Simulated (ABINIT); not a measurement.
**SnS2 (P-3m1): a self-consistent loop beyond G0W0, cycle by cycle**

Aim: iterate the self-energy on SnS2 (P-3m1) and follow the gap from cycle to cycle.

Main program and level: ABINIT 10.8.3; PBE and many-body steps on it, plane waves.

## (1) The starting structure

The structure is trigonal, space group P-3m1 (No. 164). The conventional cell has a = 3.646 Å, b = 3.646 Å, c = 5.893 Å, α = 90.00°, β = 90.00°, γ = 120.00°. Nearest to Sn lie 6 S at 2.58 Å. S has 3 Sn at 2.58 Å nearest. Farther neighbours and most contacts between anions are not listed.

 The runs that relaxed it are not among those shown.

## (2) Empty states on the mesh, 3×3×2 mesh, 202 bands

This step: ABINIT 10.8.3; DFT, PBE, plane waves, norm-conserving pseudopotentials.

The sums over transitions need many empty states on a uniform mesh; this step solves for them.

Input file run.abi:

```
acell 3*1.0 Angstrom
rprim 
  3.645599877581 0.000000028408 0.000000000000
  -1.822799963392 3.157182091815 0.000000000000
  0.000000000000 0.000000000000 5.893400000000
ntypat 2
znucl 50 16
natom 3
typat 1 2 2
xred 
  -0.000000000000 0.000000000000 0.000000000000
  0.333333333333 0.666666666667 0.252241545298
  0.666666666667 0.333333333333 0.747758454702
pp_dirpath "pseudos"
pseudos "Sn.upf, S.upf"
ecut 38
ngkpt 3 3 2
nshiftk 1
shiftk 0 0 0
kptopt 1
chksymbreak 0
irdden 1
istwfk *1
nband 202
prtvol 0
optdriver 6
gwr_task "HDIAGO"
paral_kgb 0
occopt 1
indata_prefix "in"
outdata_prefix "out"
tmpdata_prefix "tmp"
```

Command:

```
$ OMP_NUM_THREADS=1 mpirun -n 8 abinit run.abi > log
```

Log:

```text
.Version 10.8.3 of ABINIT. v10.8.2 released Aug 2026.

 Symmetries : space group P-3 m 1 (#164); Bravais hP (primitive hexag.)
[... echo of the input left out ...]
== DATASET  1 ==================================================================
-   mpi_nproc: 8, omp_nthreads: 1 (-1 if OMP is not activated)

--- !DatasetInfo
iteration_state: {dtset: 1, }
dimensions: {natom: 3, nkpt: 6, mband: 202, nsppol: 1, nspinor: 1, nspden: 1, mpw: 5179, }
cutoff_energies: {ecut:  38.0, pawecutdg:  -1.0, }
[...]
Indirect band gap semiconductor
 Fundamental gap:     1.876 (eV)
   VBM:     4.746 (eV) at k: [ 0.0000E+00,  0.0000E+00,  0.0000E+00]
   CBM:     6.622 (eV) at k: [ 3.3333E-01,  0.0000E+00,  5.0000E-01]
 Direct gap:         1.925 (eV) at k: [ 0.0000E+00,  0.0000E+00,  0.0000E+00]

== END DATASET(S) ==============================================================
================================================================================

 -outvars: echo values of variables after computation  --------
           etotal      0.0000000000E+00
            nband         202
             nkpt           6
          spgroup         164
 [... the other variables as echoed above ...]

 Calculation completed.
```

Run time: 1.7 min. Hardware: 8 MPI ranks of Intel Xeon Platinum 8259CL at 2.50GHz (Skylake/Cascade Lake), shared host; peak memory 11 GiB.

Numbers from this step:

```yaml
gap: 1.876 eV
k_of_the_valence_top: 0, 0, 0
k_of_the_conduction_bottom: 0.3333, 0, 0.5
least_direct_gap: 1.925 eV
k_points_computed: 6
lowest_point_of_the_top_converged_band_above_the_valence_top: 99.8907 eV
```

On this mesh the gap is 1.876 eV.

The density comes from a self-consistent run that is not shown.

## (3) Screening, 3×3×2 mesh, 194 bands, screening to 163.3 eV

The RPA dielectric matrix is built and inverted for each q.

This step: RPA screening on PBE, plane waves, norm-conserving pseudopotentials.

run.abi, as its differences from that of step 2:

```diff
@@ -21,10 +21,11 @@
 chksymbreak 0
-irdden 1
 istwfk *1
-nband 202
-prtvol 0
-optdriver 6
-gwr_task "HDIAGO"
-paral_kgb 0
 occopt 1
+irdwfk 1
+optdriver 3
+nband 194
+ecuteps 6
+inclvkb 2
+awtr 1
+symchi 1
 indata_prefix "in"
```

Log:

```text
.Version 10.8.3 of ABINIT. v10.8.2 released Aug 2026.

 Symmetries : space group P-3 m 1 (#164); Bravais hP (primitive hexag.)
[... echo of the input left out ...]
== DATASET  1 ==================================================================
-   mpi_nproc: 8, omp_nthreads: 1 (-1 if OMP is not activated)

--- !DatasetInfo
iteration_state: {dtset: 1, }
dimensions: {natom: 3, nkpt: 6, mband: 194, nsppol: 1, nspinor: 1, nspden: 1, mpw: 5179, }
cutoff_energies: {ecut:  38.0, pawecutdg:  -1.0, }
electrons: {nelect:   3.40000000E+01, charge:   0.00000000E+00, occopt:   1.00000000E+00, tsmear:   1.00000000E-02, }

 SCREENING: Calculation of the susceptibility and dielectric matrices

 Based on a program developped by R.W. Godby, V. Olevano, G. Onida, and L. Reining.
 Incorporated in ABINIT by V. Olevano, G.-M. Rignanese, and M. Torrent.
.Using double precision arithmetic ; gwpc =  8

[... cell and pseudopotentials left out ...]
--------------------------------------------------------------------------------

 ==== K-mesh for the wavefunctions ====
 Number of points in the irreducible wedge :     6
[... list of points left out ...]
 Together with 12 symmetry operations and time-reversal symmetry
 yields    18 points in the full Brillouin Zone.

 ==== Q-mesh for the screening function ====
 Number of points in the irreducible wedge :     6
[... list of points left out ...]
 Together with 12 symmetry operations and time-reversal symmetry
 yields    18 points in the full Brillouin Zone.

 setmesh: FFT mesh size selected  =    24x   24x   45
          total number of points  =        25920

 vcoul_init : cutoff-mode = AUXILIARY_FUNCTION
 q-points for optical limit:   1
     1)      0.000010    0.000020    0.000030

- screening: taking advantage of time-reversal symmetry
- Maximum band index for partially occupied states nbvw = 17
- Remaining bands to be divided among processors   nbcw = 177
- Number of bands treated by each node ~22

 Number of electrons calculated from density =   34.0000; Expected =   34.0000
 average of density, n =  0.074276
 r_s =    1.4758
 omega_plasma =   26.2893 [eV]

 calculating chi0 at frequencies [eV] :
  1    0.000000E+00    0.000000E+00
  2    0.000000E+00    2.628933E+01

--------------------------------------------------------------------------------
  q-point number  1        q = ( 0.000000, 0.000000, 0.000000) [r.l.u.]
--------------------------------------------------------------------------------
[... chi0 elements left out ...]
 For q-point:  0.000010 0.000020 0.000030
  dielectric constant =  11.3909
  dielectric constant without local fields =  13.2616

  Average fulfillment of the sum rule on Im[epsilon] for q-point    1 :     75.21  [%]
[... wings left out ...]
  q-point number  2        q = ( 0.333333, 0.000000, 0.000000) [r.l.u.]
--------------------------------------------------------------------------------
[... chi0 elements left out ...]
  Average fulfillment of the sum rule on Im[epsilon] for q-point    2 :     78.82  [%]

 [... 4 further q-points ...]
```

Run time: 30 s. Hardware: 8 MPI ranks; peak memory 1.6 GiB; 3.9 min of CPU time.

This step gave:

| Quantity | Value |
| --- | --- |
| ε∞ with local fields, on this mesh, along the program's q direction | 11.39 |
| the same without local fields | 13.26 |
| plasma frequency | 26.29 eV |
| plane waves in the screening matrix | 313 |

Local fields lower ε∞ by 14 %. On a Γ-centred mesh this coarse the value itself is usually too large, while a short band sum pulls it down.

## (4) G0W0

The self-energy is evaluated for the states that the input lists, and the levels follow from it, in one-shot runs by the linearised quasiparticle equation.

This step: G0W0 on PBE, plane waves, norm-conserving pseudopotentials.

run.abi, as its differences from that of step 3:

```diff
@@ -24,8 +24,17 @@
 irdwfk 1
-optdriver 3
+optdriver 4
 nband 194
+gwcalctyp 0
+ecutsigx 38
+symsigma 1
+nkptgw 2
+kptgw 
+  0.0000000000 0.0000000000 0.0000000000
+  0.3333333333 0.0000000000 0.5000000000
+bdgw 
+  15 19
+  16 19
 ecuteps 6
-inclvkb 2
-awtr 1
-symchi 1
+irdscr 1
+ppmodel 1
 indata_prefix "in"
```

Log:

```text
.Version 10.8.3 of ABINIT. v10.8.2 released Aug 2026.

 Symmetries : space group P-3 m 1 (#164); Bravais hP (primitive hexag.)
[... echo of the input left out ...]
== DATASET  1 ==================================================================
-   mpi_nproc: 8, omp_nthreads: 1 (-1 if OMP is not activated)

--- !DatasetInfo
iteration_state: {dtset: 1, }
dimensions: {natom: 3, nkpt: 6, mband: 194, nsppol: 1, nspinor: 1, nspden: 1, mpw: 5179, }
cutoff_energies: {ecut:  38.0, pawecutdg:  -1.0, }
electrons: {nelect:   3.40000000E+01, charge:   0.00000000E+00, occopt:   1.00000000E+00, tsmear:   1.00000000E-02, }

 SIGMA: Calculation of the GW corrections

 Based on a program developped by R.W. Godby, V. Olevano, G. Onida, and L. Reining.
 Incorporated in ABINIT by V. Olevano, G.-M. Rignanese, and M. Torrent.
.Using double precision arithmetic ; gwpc =  8

[... cell and pseudopotentials left out ...]
--------------------------------------------------------------------------------

 ==== K-mesh for the wavefunctions ====
 Number of points in the irreducible wedge :     6
[... list of points left out ...]
 Together with 12 symmetry operations and time-reversal symmetry
 yields    18 points in the full Brillouin Zone.

 ==== Q-mesh for screening function ====
 Number of points in the irreducible wedge :     6
[... list of points left out ...]
 Together with 12 symmetry operations and time-reversal symmetry
 yields    18 points in the full Brillouin Zone.

 vcoul_init : cutoff-mode = AUXILIARY_FUNCTION
 q-points for optical limit:   1
     1)      0.000010    0.000020    0.000030
 setmesh: FFT mesh size selected  =    36x   36x   64
          total number of points  =        82944

 Number of electrons calculated from density =   34.0000; Expected =   34.0000
 average of density, n =  0.074276
 r_s =    1.4758
 omega_plasma =   26.2893 [eV]

 === KS Band Gaps ===
  >>>> For spin  1
   Minimum direct gap =   1.9251 [eV], located at k-point      :   0.0000  0.0000  0.0000
   Fundamental gap    =   1.8758 [eV], Top of valence bands at :   0.0000  0.0000  0.0000
                                       Bottom of conduction at :   0.3333  0.0000  0.5000
 SIGMA fundamental parameters:
 PLASMON POLE MODEL  1
 number of plane-waves for SigmaX                 5179
 number of plane-waves for SigmaC and W            313
 number of plane-waves for wavefunctions          5179
 number of bands                                   194
 number of independent spin polarizations            1
 number of spinorial components                      1
 number of k-points in IBZ                           6
 number of q-points in IBZ                           6
 number of symmetry operations                      12
 number of k-points in BZ                           18
 number of q-points in BZ                           18
 number of frequencies for dSigma/dE                 9
 frequency step for dSigma/dE [eV]                0.25
 number of omega for Sigma on real axis              0
 max omega for Sigma on real axis  [eV]           0.00
 zcut for avoiding poles [eV]                     0.10

 EPSILON^-1 parameters (SCR file):
 dimension of the eps^-1 matrix on file            313
 dimension of the eps^-1 matrix used               313
 number of plane-waves for wavefunctions          5179
 number of bands                                   194
 number of q-points in IBZ                           6
 number of frequencies                               2
 number of real frequencies                          1
 number of imag frequencies                          1

 matrix elements of self-energy operator (all in [eV])

 Perturbative Calculation

--- !SelfEnergy_ee
iteration_state: {dtset: 1, }
kpoint     : [   0.000,    0.000,    0.000, ]
spin       : 1
KS_gap     :    1.925
QP_gap     :    2.835
Delta_QP_KS:    0.910
data: !SigmaeeData |
     Band     E0 <VxcDFT>   SigX SigC(E0)      Z dSigC/dE  Sig(E)    E-E0       E
       15   4.422 -13.639 -16.287   1.976   0.768  -0.302 -14.155  -0.516   3.906
       16   4.422 -13.639 -16.287   1.976   0.768  -0.302 -14.155  -0.516   3.906
       17   4.746 -13.501 -16.067   1.858   0.771  -0.297 -14.047  -0.546   4.201
       18   6.671 -13.073  -8.875  -3.741   0.796  -0.257 -12.709   0.364   7.035
       19   8.465 -10.906  -6.206  -4.334   0.807  -0.240 -10.611   0.295   8.760

--- !SelfEnergy_ee
iteration_state: {dtset: 1, }
kpoint     : [   0.333,    0.000,    0.500, ]
spin       : 1
KS_gap     :    2.378
QP_gap     :    3.259
Delta_QP_KS:    0.881
data: !SigmaeeData |
     Band     E0 <VxcDFT>   SigX SigC(E0)      Z dSigC/dE  Sig(E)    E-E0       E
       16   3.697 -12.715 -15.587   2.092   0.772  -0.296 -13.317  -0.601   3.096
       17   4.244 -13.340 -16.039   1.994   0.768  -0.302 -13.881  -0.541   3.703
       18   6.622 -12.867  -8.977  -3.462   0.794  -0.260 -12.527   0.340   6.962
       19   9.731 -11.008  -6.283  -4.386   0.801  -0.248 -10.736   0.272  10.003

== END DATASET(S) ==============================================================
================================================================================

 -outvars: echo values of variables after computation  --------
           etotal      0.0000000000E+00
            nband         194
             nkpt           6
          spgroup         164
 [... the other variables as echoed above ...]

 Calculation completed.
```

Wall time 15 s (8 MPI ranks); peak memory 1.5 GiB; 2 min of CPU time.

Numbers from this step:

* G0W0 gap on the points computed: 2.761 eV
* starting gap on the mesh: 1.876 eV
* k of the valence top: 0, 0, 0
* k of the conduction bottom: 0.3333, 0, 0.5
* Z at the valence top: 0.771
* Z at the conduction bottom: 0.794
* least direct G0W0 gap on the computed points: 2.834 eV

The gap on the mesh goes from 1.88 eV to 2.76 eV, a correction of +0.89 eV.

## (5) evGW0, cycle 1

This step: evGW0 on PBE, plane waves, norm-conserving pseudopotentials.

run.abi, as its differences from that of step 4:

```diff
@@ -26,12 +26,20 @@
 nband 194
-gwcalctyp 0
+gwcalctyp 10
 ecutsigx 38
 symsigma 1
-nkptgw 2
+nkptgw 6
 kptgw 
   0.0000000000 0.0000000000 0.0000000000
+  0.3333333333 0.0000000000 0.0000000000
+  0.3333333333 0.3333333333 0.0000000000
+  0.0000000000 0.0000000000 0.5000000000
   0.3333333333 0.0000000000 0.5000000000
+  0.3333333333 0.3333333333 0.5000000000
 bdgw 
-  15 19
-  16 19
+  12 21
+  12 21
+  12 21
+  12 21
+  12 21
+  12 21
 ecuteps 6
```

Log:

```text
.Version 10.8.3 of ABINIT. v10.8.2 released Aug 2026.

 Symmetries : space group P-3 m 1 (#164); Bravais hP (primitive hexag.)
[... echo of the input left out ...]
== DATASET  1 ==================================================================
-   mpi_nproc: 8, omp_nthreads: 1 (-1 if OMP is not activated)

--- !DatasetInfo
iteration_state: {dtset: 1, }
dimensions: {natom: 3, nkpt: 6, mband: 194, nsppol: 1, nspinor: 1, nspden: 1, mpw: 5179, }
cutoff_energies: {ecut:  38.0, pawecutdg:  -1.0, }
electrons: {nelect:   3.40000000E+01, charge:   0.00000000E+00, occopt:   1.00000000E+00, tsmear:   1.00000000E-02, }

 SIGMA: Calculation of the GW corrections

 Based on a program developped by R.W. Godby, V. Olevano, G. Onida, and L. Reining.
 Incorporated in ABINIT by V. Olevano, G.-M. Rignanese, and M. Torrent.
.Using double precision arithmetic ; gwpc =  8

[... cell and pseudopotentials left out ...]
--------------------------------------------------------------------------------

 ==== K-mesh for the wavefunctions ====
 Number of points in the irreducible wedge :     6
[... list of points left out ...]
 Together with 12 symmetry operations and time-reversal symmetry
 yields    18 points in the full Brillouin Zone.

 ==== Q-mesh for screening function ====
 Number of points in the irreducible wedge :     6
[... list of points left out ...]
 Together with 12 symmetry operations and time-reversal symmetry
 yields    18 points in the full Brillouin Zone.

 vcoul_init : cutoff-mode = AUXILIARY_FUNCTION
 q-points for optical limit:   1
     1)      0.000010    0.000020    0.000030
 setmesh: FFT mesh size selected  =    36x   36x   64
          total number of points  =        82944

 Number of electrons calculated from density =   34.0000; Expected =   34.0000
[...]
KS_gap     :    2.378
QP_gap     :    3.259
Delta_QP_KS:    0.881
data: !SigmaeeData |
     Band     E_DFT   <VxcDFT>   E(N-1)  <Hhartree>   SigX  SigC[E(N-1)]    Z     dSigC/dE  Sig[E(N)]  DeltaE  E(N)_pert E(N)_diago
[...]
--- !SelfEnergy_ee
iteration_state: {dtset: 1, }
kpoint     : [   0.333,    0.333,    0.500, ]
spin       : 1
KS_gap     :    3.340
QP_gap     :    4.341
Delta_QP_KS:    1.002
data: !SigmaeeData |
     Band     E_DFT   <VxcDFT>   E(N-1)  <Hhartree>   SigX  SigC[E(N-1)]    Z     dSigC/dE  Sig[E(N)]  DeltaE  E(N)_pert E(N)_diago
[...]
20    10.030   -11.092    10.030    21.122    -6.384    -4.358     0.803    -0.246   -10.811     0.282    10.311    10.380
       21    11.766   -12.012    11.766    23.778    -6.583    -4.914     0.795    -0.258   -11.603     0.409    12.175    12.281

 New Fermi energy :        2.037474E-01 Ha ,    5.544248E+00 eV

 === QP Band Gaps ===
  >>>> For spin  1
   Minimum direct gap =   3.0904 [eV], located at k-point      :   0.0000  0.0000  0.0000
   Fundamental gap    =   3.0116 [eV], Top of valence bands at :   0.0000  0.0000  0.0000
                                       Bottom of conduction at :   0.3333  0.0000  0.5000

 writing QP data on file : out_QPS

 Convergence of QP corrections
 >>>>> For spin  1 <<<<<
.  kptgw no:  1; Maximum DeltaE = (   0.000   0.000) for band index:  3
.  kptgw no:  2; Maximum DeltaE = (  -0.557   0.000) for band index:  3
.  kptgw no:  3; Maximum DeltaE = (  -0.603   0.003) for band index:  5
.  kptgw no:  4; Maximum DeltaE = (  -0.555   0.028) for band index:  2
.  kptgw no:  5; Maximum DeltaE = (  -0.408  -0.001) for band index:  2
.  kptgw no:  6; Maximum DeltaE = (  -0.591   0.005) for band index:  4

== END DATASET(S) ==============================================================
================================================================================

 -outvars: echo values of variables after computation  --------
           etotal      0.0000000000E+00
            nband         194
             nkpt           6
          spgroup         164
 [... the other variables as echoed above ...]

 Calculation completed.
```

It took 88 s on 8 MPI ranks; peak memory 2 GiB.

This step gave:

```
quasiparticle gap on the mesh                         : 3.012 eV
gap of the density functional on the mesh             : 1.876 eV
k of the valence top                                  : 0, 0, 0
k of the conduction bottom                            : 0.3333, 0, 0.5
Z at the valence top                                  : 0.771
Z at the conduction bottom                            : 0.794
least direct quasiparticle gap on the computed points : 3.091 eV
```

Against G0W0 in ABINIT (3×3×2 mesh, 194 bands, screening to 163.3 eV, Godby-Needs plasmon pole), the gap moves by +0.251 eV. This first cycle still uses the starting levels; it takes the full correction, at all points of the mesh, and its linearised value is 2.761 eV.

## (6) evGW0, cycle 2

The corrected levels of the last cycle go back in.

run.abi, as its differences from that of step 5:

```diff
@@ -47,2 +47,3 @@
 ppmodel 1
+irdqps 1
 indata_prefix "in"
```

Log:

```text
.Version 10.8.3 of ABINIT. v10.8.2 released Aug 2026.

 Symmetries : space group P-3 m 1 (#164); Bravais hP (primitive hexag.)
[... echo of the input left out ...]
== DATASET  1 ==================================================================
-   mpi_nproc: 8, omp_nthreads: 1 (-1 if OMP is not activated)

--- !DatasetInfo
iteration_state: {dtset: 1, }
dimensions: {natom: 3, nkpt: 6, mband: 194, nsppol: 1, nspinor: 1, nspden: 1, mpw: 5179, }
cutoff_energies: {ecut:  38.0, pawecutdg:  -1.0, }
[...]
.  kptgw no:  4; Maximum DeltaE = (   0.066   0.000) for band index:  7
.  kptgw no:  5; Maximum DeltaE = (  -0.066  -0.000) for band index: 10
.  kptgw no:  6; Maximum DeltaE = (   0.055  -0.000) for band index:  7

== END DATASET(S) ==============================================================
================================================================================

 -outvars: echo values of variables after computation  --------
           etotal      0.0000000000E+00
            nband         194
             nkpt           6
          spgroup         164
 [... the other variables as echoed above ...]

 Calculation completed.
```

It took 82 s on 8 MPI ranks; peak memory 2 GiB; 11 min of CPU time.

Numbers from this step:

* quasiparticle gap on the mesh: 2.854 eV
* gap of the density functional on the mesh: 1.876 eV
* k of the valence top: 0, 0, 0
* k of the conduction bottom: 0.3333, 0, 0.5
* least direct quasiparticle gap on the computed points: 2.935 eV

Against the cycle before, the gap moves by −0.158 eV.

[end of part 1 of 3]

[Paths, hosts, dates, memory and timing lines, banners, echoed tables and standing remarks are left out of the program output.]

[Logs are printed without paths, hosts, clocks, repeated set-up lines and the standing remarks that a program may print on its own settings, such as how far it seeks lower states.]

[Runs of the session that timed out or met a known fault of the program may be left out.]

[Hosts, paths, dates, database ids (printed as entryN), source tags and the programs' standing remarks are cut or masked in the printed files.]

[G0W0 gaps are taken among the corrected bands and points alone; a level outside them can change the order at an edge.]

[Where the unnamed code stands beside ABINIT at settings called matched, ABINIT's density can come from a denser mesh and the files from another edition; pairs whose starting gaps differed by over 0.03 eV were left out, so agreement reads better than it is.]
